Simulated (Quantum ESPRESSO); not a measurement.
```
! title: Mo (Im-3m): electron-phonon coupling
! method: DFT LDA, scalar-relativistic, plane waves, PseudoDojo norm-conserving pseudopotentials
! program: Quantum ESPRESSO 7.5
! settings of one run: cutoff 80 Ry, 16×16×16 k-mesh, Marzari-Vanderbilt occupations, smearing width 0.02 Ry, response threshold 1.00e-18, electron phonon on, 4×4×4 q-mesh
! notes: These are harmonic frequencies at zero temperature: anharmonic shifts and linewidths and thermal expansion are left out. In a metal the frequencies hang on the k mesh and the smearing, most of all near Kohn anomalies.
! space group after relaxation: Im-3m
! volume per atom: 15.1 Å³
! q mesh: 4×4×4
! lowest mode on the q mesh (acoustic ones at the zone centre apart): 116.7 cm⁻¹
! zero-point energy per atom: 36.6 meV
! heat capacity at 300 K: 23.1 J/(mol atoms K)
! vibrational entropy at 300 K: 28.1 J/(mol atoms K)
! coupling constant for broadenings of 0.01 to 0.04 Ry: 0.51 to 0.56
! logarithmic mean frequency over the same range: 272 to 281 K
! imaginary modes on the q mesh: none
CELL_PARAMETERS angstrom
-1.55619 1.55619 1.55619
1.55619 -1.55619 1.55619
1.55619 1.55619 -1.55619
ATOMIC_POSITIONS crystal
Mo 0.00000 0.00000 0.00000
```

Wall times in the study that this comes from, which may hold more runs than are used here (LDA, Mo, 1 atom), on shared hosts:

| program | run | k-mesh | cutoff | q-mesh | hardware | runs | wall time |
| --- | --- | --- | --- | --- | --- | --- | --- |
| Quantum ESPRESSO's pw.x | SCF | 8×8×8 | 80 Ry | – | 4 MPI ranks of Arm Neoverse V1 | 1 | 2 s |
| Quantum ESPRESSO's pw.x | cell relaxation | 16×16×16 | 96 Ry | – | 4 MPI ranks of Arm Neoverse V1 | 1 | 53 s |
| Quantum ESPRESSO's pw.x | SCF | 16×16×16 | 80 Ry | – | 4 MPI ranks of Arm Neoverse V1 | 2 | 8.4 s each |
| Quantum ESPRESSO's pw.x | SCF | 32×32×32 | 80 Ry | – | 4 MPI ranks of Arm Neoverse V1 | 1 | 43 s |
| Quantum ESPRESSO's ph.x | phonons by linear response | 16×16×16 | 80 Ry | 4×4×4 | 4 MPI ranks of Arm Neoverse V1 | 1 | 50 min |
| Quantum ESPRESSO's q2r.x | real-space force constants | 16×16×16 | 80 Ry | 4×4×4 | 1 thread of Arm Neoverse V1 | 1 | 0.48 s |
| Quantum ESPRESSO's matdyn.x | phonon dispersion | 16×16×16 | 80 Ry | 4×4×4 | 1 thread of Arm Neoverse V1 | 1 | 0.46 s |
| Quantum ESPRESSO's matdyn.x | phonon density of states, Eliashberg function | 16×16×16 | 80 Ry | 4×4×4 | 1 thread of Arm Neoverse V1 | 1 | 49 s |

Each time is that of one step. Some steps read the files of earlier runs, which need not all be listed here.

[Host names and launcher messages were left out of these logs when they were recorded.]

[Logs are printed without paths, hosts, clocks, repeated set-up lines and the standing remarks that a program may print on its own settings, such as how far it seeks lower states.]

[Hosts, paths, dates, database ids (printed as entryN), source tags and the programs' standing remarks are cut or masked in the printed files.]
